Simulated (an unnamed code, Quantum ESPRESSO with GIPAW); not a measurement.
# From a shielding tensor to span, skew and asymmetry: 71Ga in GaBO3

A GIPAW calculation (PBE, plane-wave PAW, Quantum ESPRESSO with GIPAW in a patched development version; no macroscopic shape term) gives this shielding tensor, in ppm and Cartesian axes, for one Ga site of GaBO3 (atom 1; GaO6; site symmetry -3):

```
   1724.64        8.04        0.00
     -8.04     1724.64        0.00
      0.00        0.00     1711.13
```

The cell is the R-3c form of a database entry, static and at 0 K.

**Task.** Find the isotropic shielding, the principal values, span and skew, and the reduced anisotropy and asymmetry.

1. The isotropic value is a third of the trace: (1724.64 + 1724.64 + 1711.13) / 3 = 1720.1 ppm.

2. Line positions depend to first order on the symmetric part alone, (σ + σᵀ)/2. The antisymmetric part, at most 8.0 ppm here, drops out. Less the isotropic value, the symmetric part is

```
      4.50        0.00        0.00
      0.00        4.50        0.00
      0.00        0.00       -9.01
```

3. For this traceless matrix D, let p = tr(D²)/6 = 20.28 and q = det(D)/2 = -91.33. With φ = arccos(q / p^(3/2)) / 3 = 60.00°, the eigenvalues are 2√p cos(φ + 120°·m): 4.5, 4.5 and -9.0. So σ11 = 1711.1, σ22 = 1724.6 and σ33 = 1724.6 ppm.

4. Span Ω = σ33 − σ11 = 13.5 ppm. Skew κ = 3(σ_iso − σ22)/Ω = -1.00.

5. In the Haeberlen order, zz is the value farthest from σ_iso (1711.1), yy the nearest (1724.6). The reduced anisotropy is σ_zz − σ_iso = -9.0 ppm and η = (σ_yy − σ_xx)/(σ_zz − σ_iso) = 0.00. η = 0 and κ = ±1 follow from the axis through the site.

6. From the shielding alone, a static powder pattern of a rigid site is 13.5 ppm wide, with its peak 0.0 ppm from the most shielded edge; the quadrupolar coupling of this nucleus reshapes it and can swamp it.

Wall times in the study that this comes from, which may hold more runs than are used here (PBE, GaBO3, 10 atoms, k-mesh 4×4×4, cutoff 70 Ry), all on 4 MPI ranks of Intel Xeon Platinum 8175M at 2.50GHz (Skylake/Cascade Lake), shared host:

| program | run | wall time |
| --- | --- | --- |
| Quantum ESPRESSO's pw.x | SCF | 4.3 min |
| Quantum ESPRESSO's gipaw.x | NMR shieldings | 22 min |

Each time is that of one step. Some steps read the files of earlier runs, which need not all be listed here.

[Banner, clock, file and message-heading lines were taken out of the pw.x and gipaw.x logs.]

[Logs are printed without paths, hosts, clocks, repeated set-up lines and the standing remarks that a program may print on its own settings, such as how far it seeks lower states.]

[Hosts, paths, dates, database ids (printed as entryN), source tags and the programs' standing remarks are cut or masked in the printed files.]

[This study's Quantum ESPRESSO runs used a patched development version (8.0dev).]
